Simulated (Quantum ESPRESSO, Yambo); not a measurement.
# Beyond one shot: CaS (Oldhamite), part 2 of 2

How far does self-consistency move the gap of CaS (Oldhamite)?

Quantum ESPRESSO 7.5 and Yambo 5.3.0; PBE and many-body steps on it, plane waves. Known limits of the many-body steps: not at the basis limit; coarse k mesh.

So far. Step 5 (evGW0, cycle 1): Against G0W0 in Yambo (4×4×4 mesh, 112 bands, screening to 163.3 eV, Godby-Needs plasmon pole), the gap moves by +0.170 eV. Step 6 (evGW0, cycle 2): Against the cycle before, the gap moves by +0.039 eV.

The database entry behind the starting cell differs from later determinations by our own check (0.1 to 0.3 % short, probably kX units), so it need not match the best structure at ambient conditions.

### Step 7. evGW0, cycle 3

Level of this step: evGW0 on PBE, plane waves, norm-conserving pseudopotentials (Yambo).

File gw5.in:

```
HF_and_locXC
gw0
dyson
ppa
em1d
rim_cut
RandQpts= 1000000
RandGvec= 1 RL
EXXRLvcs= 56 Ry
VXCRLvcs= 224 Ry
Chimod= "HARTREE"
% BndsRnXp
 1 | 112 |
%
NGsBlkXp= 12 Ry
% LongDrXp
 1 | 1 | 1 |
%
% GbndRnge
 1 | 112 |
%
DysSolver= "n"
ExtendOut
PPAPntXp= 27.21138 eV
% QPkrange
 1 | 8 | 5 | 12 |
%
GfnQPdb= "E < ./gw4_fix/ndb.QP"
```

Started as:

```
OMP_NUM_THREADS=1 mpirun -n 4 yambo -F gw5.in -J gw5,gw1_W -C gw5 > gw5.log
```

The program printed:

```text
 Yambo, version 5.3.0

 [02] CORE Variables Setup
 =========================

  [... cell, symmetries and grids as in the set-up ...]

  [02.05] Energies & Occupations
  ==============================

  [X] === General ===
  [X] Electronic Temperature                        :  0.000000  0.000000 [eV K]
  [X] Bosonic    Temperature                        :  0.000000  0.000000 [eV K]
  [X] Finite Temperature mode                       : no
  [X] El. density                                   :  0.34814E+24 [cm-3]
[...]
Sx RL components                                 :  2229

   QP @ state[ 1 ] K range                          :   1   8
   QP @ state[ 1 ] b range                          :   5  12
   GF energies kind                                 : Perdew, Burke & Ernzerhof(X)+Perdew, Burke & Ernzerhof(C)+ E < ./gw2/ndb.QP + @E Fit+ E < ./gw3_fix/
   GF WF`s kind                                     : Perdew, Burke & Ernzerhof(X)+Perdew, Burke & Ernzerhof(C)
   Xs energies kind                                 : Perdew, Burke & Ernzerhof(X)+Perdew, Burke & Ernzerhof(C)
   Xs WF`s kind                                     : Perdew, Burke & Ernzerhof(X)+Perdew, Burke & Ernzerhof(C)

 [13] Game Over & Game summary
```

Numbers from this step:

```
quasiparticle gap on the mesh                         : 4.451 eV
gap of the density functional on the mesh             : 2.353 eV
k of the valence top                                  : 0, 0, 0
k of the conduction bottom                            : 0, -0.5, -0.5
least direct quasiparticle gap on the computed points : 5.396 eV
```

Against the cycle before, the gap moves by +0.006 eV.

The program's own table gives 4.759 eV, which is too large where the input levels are shifted: this version takes Σc at the unshifted level E₀, yet steps from the shifted one. The value above is the Newton step from E₀, E₀ + Z(Σc + Σx − Vxc), rebuilt from the printed columns.

### Step 8. evGW, cycle 1

This step: evGW on PBE, plane waves, norm-conserving pseudopotentials.

gw6.in, as its differences from gw5.in of step 7:

```diff
@@ -27,2 +27,3 @@
 %
-GfnQPdb= "E < ./gw4_fix/ndb.QP"
+GfnQPdb= "E < ./gw2/ndb.QP"
+XfnQPdb= "E < ./gw2/ndb.QP"
```

Started as:

```
OMP_NUM_THREADS=1 mpirun -n 4 yambo -F gw6.in -J gw6 -C gw6 > gw6.log
```

The program printed:

```text
 Yambo, version 5.3.0

 [02] CORE Variables Setup
 =========================

  [... cell, symmetries and grids as in the set-up ...]

  [02.05] Energies & Occupations
  ==============================

  [X] === General ===
  [X] Electronic Temperature                        :  0.000000  0.000000 [eV K]
  [X] Bosonic    Temperature                        :  0.000000  0.000000 [eV K]
  [X] Finite Temperature mode                       : no
  [X] El. density                                   :  0.34814E+24 [cm-3]
[...]
Sx RL components                                 :  2229

   QP @ state[ 1 ] K range                          :   1   8
   QP @ state[ 1 ] b range                          :   5  12
   GF energies kind                                 : Perdew, Burke & Ernzerhof(X)+Perdew, Burke & Ernzerhof(C)+ E < ./gw2/ndb.QP + @E Fit
   GF WF`s kind                                     : Perdew, Burke & Ernzerhof(X)+Perdew, Burke & Ernzerhof(C)
   Xs energies kind                                 : Perdew, Burke & Ernzerhof(X)+Perdew, Burke & Ernzerhof(C)
   Xs WF`s kind                                     : Perdew, Burke & Ernzerhof(X)+Perdew, Burke & Ernzerhof(C)

 [15] Game Over & Game summary
```

Numbers from this step:

```
quasiparticle gap on the mesh                         : 4.853 eV
gap of the density functional on the mesh             : 2.353 eV
k of the valence top                                  : 0, 0, 0
k of the conduction bottom                            : 0, -0.5, -0.5
least direct quasiparticle gap on the computed points : 5.813 eV
```

Against G0W0 in Yambo (4×4×4 mesh, 112 bands, screening to 163.3 eV, Godby-Needs plasmon pole), the gap moves by +0.617 eV.

The program's own table gives 5.095 eV, which is too large where the input levels are shifted: this version takes Σc at the unshifted level E₀, yet steps from the shifted one. The value above is the Newton step from E₀, E₀ + Z(Σc + Σx − Vxc), rebuilt from the printed columns.

### Step 9. evGW, cycle 2

gw7.in, as its differences from gw6.in of step 8:

```diff
@@ -27,3 +27,3 @@
 %
-GfnQPdb= "E < ./gw2/ndb.QP"
-XfnQPdb= "E < ./gw2/ndb.QP"
+GfnQPdb= "E < ./gw6_fix/ndb.QP"
+XfnQPdb= "E < ./gw6_fix/ndb.QP"
```

Started as:

```
OMP_NUM_THREADS=1 mpirun -n 4 yambo -F gw7.in -J gw7 -C gw7 > gw7.log
```

The program printed:

```text
 Yambo, version 5.3.0

 [02] CORE Variables Setup
 =========================

  [... cell, symmetries and grids as in the set-up ...]

  [02.05] Energies & Occupations
  ==============================

  [X] === General ===
  [X] Electronic Temperature                        :  0.000000  0.000000 [eV K]
  [X] Bosonic    Temperature                        :  0.000000  0.000000 [eV K]
  [X] Finite Temperature mode                       : no
  [X] El. density                                   :  0.34814E+24 [cm-3]
[...]
Sx RL components                                 :  2229

   QP @ state[ 1 ] K range                          :   1   8
   QP @ state[ 1 ] b range                          :   5  12
   GF energies kind                                 : Perdew, Burke & Ernzerhof(X)+Perdew, Burke & Ernzerhof(C)+ E < ./gw2/ndb.QP + @E Fit+ E < ./gw6_fix/
   GF WF`s kind                                     : Perdew, Burke & Ernzerhof(X)+Perdew, Burke & Ernzerhof(C)
   Xs energies kind                                 : Perdew, Burke & Ernzerhof(X)+Perdew, Burke & Ernzerhof(C)
   Xs WF`s kind                                     : Perdew, Burke & Ernzerhof(X)+Perdew, Burke & Ernzerhof(C)

 [15] Game Over & Game summary
```

Numbers from this step:

| Item | Value |
| --- | --- |
| quasiparticle gap on the mesh | 5.081 eV |
| gap of the density functional on the mesh | 2.353 eV |
| k of the valence top | 0, 0, 0 |
| k of the conduction bottom | 0, -0.5, -0.5 |
| least direct quasiparticle gap on the computed points | 6.059 eV |

Against the cycle before, the gap moves by +0.228 eV.

The program's own table gives 5.370 eV, which is too large where the input levels are shifted: this version takes Σc at the unshifted level E₀, yet steps from the shifted one. The value above is the Newton step from E₀, E₀ + Z(Σc + Σx − Vxc), rebuilt from the printed columns.

### Step 10. evGW, cycle 3

gw8.in, as its differences from gw7.in of step 9:

```diff
@@ -27,3 +27,3 @@
 %
-GfnQPdb= "E < ./gw6_fix/ndb.QP"
-XfnQPdb= "E < ./gw6_fix/ndb.QP"
+GfnQPdb= "E < ./gw7_fix/ndb.QP"
+XfnQPdb= "E < ./gw7_fix/ndb.QP"
```

Started as:

```
OMP_NUM_THREADS=1 mpirun -n 4 yambo -F gw8.in -J gw8 -C gw8 > gw8.log
```

The program printed:

```text
 Yambo, version 5.3.0

 [02] CORE Variables Setup
 =========================

  [... cell, symmetries and grids as in the set-up ...]

  [02.05] Energies & Occupations
  ==============================

  [X] === General ===
  [X] Electronic Temperature                        :  0.000000  0.000000 [eV K]
  [X] Bosonic    Temperature                        :  0.000000  0.000000 [eV K]
  [X] Finite Temperature mode                       : no
  [X] El. density                                   :  0.34814E+24 [cm-3]
[...]
Sx RL components                                 :  2229

   QP @ state[ 1 ] K range                          :   1   8
   QP @ state[ 1 ] b range                          :   5  12
   GF energies kind                                 : Perdew, Burke & Ernzerhof(X)+Perdew, Burke & Ernzerhof(C)+ E < ./gw2/ndb.QP + @E Fit+ E < ./gw6_fix/
   GF WF`s kind                                     : Perdew, Burke & Ernzerhof(X)+Perdew, Burke & Ernzerhof(C)
   Xs energies kind                                 : Perdew, Burke & Ernzerhof(X)+Perdew, Burke & Ernzerhof(C)
   Xs WF`s kind                                     : Perdew, Burke & Ernzerhof(X)+Perdew, Burke & Ernzerhof(C)

 [15] Game Over & Game summary
```

Numbers from this step:

| Property | Result |
| --- | --- |
| quasiparticle gap on the mesh | 5.151 eV |
| gap of the density functional on the mesh | 2.353 eV |
| k of the valence top | 0, 0, 0 |
| k of the conduction bottom | 0, -0.5, -0.5 |
| least direct quasiparticle gap on the computed points | 6.134 eV |

Against the cycle before, the gap moves by +0.070 eV.

The program's own table gives 5.455 eV, which is too large where the input levels are shifted: this version takes Σc at the unshifted level E₀, yet steps from the shifted one. The value above is the Newton step from E₀, E₀ + Z(Σc + Σx − Vxc), rebuilt from the printed columns.

### Step 11. evGW, cycle 4

gw9.in, as its differences from gw8.in of step 10:

```diff
@@ -27,3 +27,3 @@
 %
-GfnQPdb= "E < ./gw7_fix/ndb.QP"
-XfnQPdb= "E < ./gw7_fix/ndb.QP"
+GfnQPdb= "E < ./gw8_fix/ndb.QP"
+XfnQPdb= "E < ./gw8_fix/ndb.QP"
```

Started as:

```
OMP_NUM_THREADS=1 mpirun -n 4 yambo -F gw9.in -J gw9 -C gw9 > gw9.log
```

The program printed:

```text
 Yambo, version 5.3.0

 [02] CORE Variables Setup
 =========================

  [... cell, symmetries and grids as in the set-up ...]

  [02.05] Energies & Occupations
  ==============================

  [X] === General ===
  [X] Electronic Temperature                        :  0.000000  0.000000 [eV K]
  [X] Bosonic    Temperature                        :  0.000000  0.000000 [eV K]
  [X] Finite Temperature mode                       : no
  [X] El. density                                   :  0.34814E+24 [cm-3]
[...]
Sx RL components                                 :  2229

   QP @ state[ 1 ] K range                          :   1   8
   QP @ state[ 1 ] b range                          :   5  12
   GF energies kind                                 : Perdew, Burke & Ernzerhof(X)+Perdew, Burke & Ernzerhof(C)+ E < ./gw2/ndb.QP + @E Fit+ E < ./gw6_fix/
   GF WF`s kind                                     : Perdew, Burke & Ernzerhof(X)+Perdew, Burke & Ernzerhof(C)
   Xs energies kind                                 : Perdew, Burke & Ernzerhof(X)+Perdew, Burke & Ernzerhof(C)
   Xs WF`s kind                                     : Perdew, Burke & Ernzerhof(X)+Perdew, Burke & Ernzerhof(C)

 [15] Game Over & Game summary
```

Numbers from this step:

```
quasiparticle gap on the mesh                         : 5.170 eV
gap of the density functional on the mesh             : 2.353 eV
k of the valence top                                  : 0, 0, 0
k of the conduction bottom                            : 0, -0.5, -0.5
least direct quasiparticle gap on the computed points : 6.155 eV
```

Against the cycle before, the gap moves by +0.019 eV.

The program's own table gives 5.479 eV, which is too large where the input levels are shifted: this version takes Σc at the unshifted level E₀, yet steps from the shifted one. The value above is the Newton step from E₀, E₀ + Z(Σc + Σx − Vxc), rebuilt from the printed columns.

### Step 12. evGW, cycle 5

gw10.in, as its differences from gw9.in of step 11:

```diff
@@ -27,3 +27,3 @@
 %
-GfnQPdb= "E < ./gw8_fix/ndb.QP"
-XfnQPdb= "E < ./gw8_fix/ndb.QP"
+GfnQPdb= "E < ./gw9_fix/ndb.QP"
+XfnQPdb= "E < ./gw9_fix/ndb.QP"
```

Started as:

```
OMP_NUM_THREADS=1 mpirun -n 4 yambo -F gw10.in -J gw10 -C gw10 > gw10.log
```

The program printed:

```text
 Yambo, version 5.3.0

 [02] CORE Variables Setup
 =========================

  [... cell, symmetries and grids as in the set-up ...]

  [02.05] Energies & Occupations
  ==============================

  [X] === General ===
  [X] Electronic Temperature                        :  0.000000  0.000000 [eV K]
  [X] Bosonic    Temperature                        :  0.000000  0.000000 [eV K]
  [X] Finite Temperature mode                       : no
  [X] El. density                                   :  0.34814E+24 [cm-3]
[...]
Sx RL components                                 :  2229

   QP @ state[ 1 ] K range                          :   1   8
   QP @ state[ 1 ] b range                          :   5  12
   GF energies kind                                 : Perdew, Burke & Ernzerhof(X)+Perdew, Burke & Ernzerhof(C)+ E < ./gw2/ndb.QP + @E Fit+ E < ./gw6_fix/
   GF WF`s kind                                     : Perdew, Burke & Ernzerhof(X)+Perdew, Burke & Ernzerhof(C)
   Xs energies kind                                 : Perdew, Burke & Ernzerhof(X)+Perdew, Burke & Ernzerhof(C)
   Xs WF`s kind                                     : Perdew, Burke & Ernzerhof(X)+Perdew, Burke & Ernzerhof(C)

 [15] Game Over & Game summary
```

Numbers from this step:

* quasiparticle gap on the mesh: 5.178 eV
* gap of the density functional on the mesh: 2.353 eV
* k of the valence top: 0, 0, 0
* k of the conduction bottom: 0, -0.5, -0.5
* least direct quasiparticle gap on the computed points: 6.164 eV

Against the cycle before, the gap moves by +0.008 eV.

The program's own table gives 5.488 eV, which is too large where the input levels are shifted: this version takes Σc at the unshifted level E₀, yet steps from the shifted one. The value above is the Newton step from E₀, E₀ + Z(Σc + Σx − Vxc), rebuilt from the printed columns.

### Step 13. The runs together

```tsv
run	mesh	bands	screening cutoff (eV)	DFT gap (eV)	gap on the mesh (eV)	direct (eV)
G0W0	4×4×4	112	163.3	2.353	4.236	5.143
evGW0, cycle 1	4×4×4	112	163.3	2.353	4.405	5.341
evGW0, cycle 2	4×4×4	112	163.3	2.353	4.445	5.389
evGW0, cycle 3	4×4×4	112	163.3	2.353	4.451	5.396
evGW, cycle 1	4×4×4	112	163.3	2.353	4.853	5.813
evGW, cycle 2	4×4×4	112	163.3	2.353	5.081	6.059
evGW, cycle 3	4×4×4	112	163.3	2.353	5.151	6.134
evGW, cycle 4	4×4×4	112	163.3	2.353	5.170	6.155
evGW, cycle 5	4×4×4	112	163.3	2.353	5.178	6.164
```

### Step 14. Outcome

```json
{
  "G0W0": "4.236 eV",
  "evGW0, cycle 1": "4.405 eV",
  "evGW0, cycle 2": "4.445 eV",
  "evGW0, cycle 3": "4.451 eV",
  "evGW, cycle 1": "4.853 eV",
  "evGW, cycle 2": "5.081 eV",
  "evGW, cycle 3": "5.151 eV",
  "evGW, cycle 4": "5.170 eV",
  "evGW, cycle 5": "5.178 eV",
  "known limits": "not at the basis limit; coarse k mesh"
}
```

evGW0 ends at 4.45 eV, +0.22 eV from G0W0, after 3 cycles; the last moved the gap by 0.006 eV. evGW ends at 5.18 eV, +0.94 eV from G0W0, after 5 cycles; the last moved the gap by 0.008 eV. Bands and cutoff are finite, so the gap is not at the basis limit. The miss can reach some tenths of an eV and take either sign; the mesh is an error of its own. The 4×4×4 mesh is coarse for this cell, which bears on the long-range parts of exchange and screening.

[Paths, hosts, dates, memory and timing lines, banners, echoed tables and standing remarks are left out of the program output.]

[Logs are printed without paths, hosts, clocks, repeated set-up lines and the standing remarks that a program may print on its own settings, such as how far it seeks lower states.]

[Runs of the session that timed out or met a known fault of the program may be left out.]

[Hosts, paths, dates, database ids (printed as entryN), source tags and the programs' standing remarks are cut or masked in the printed files.]
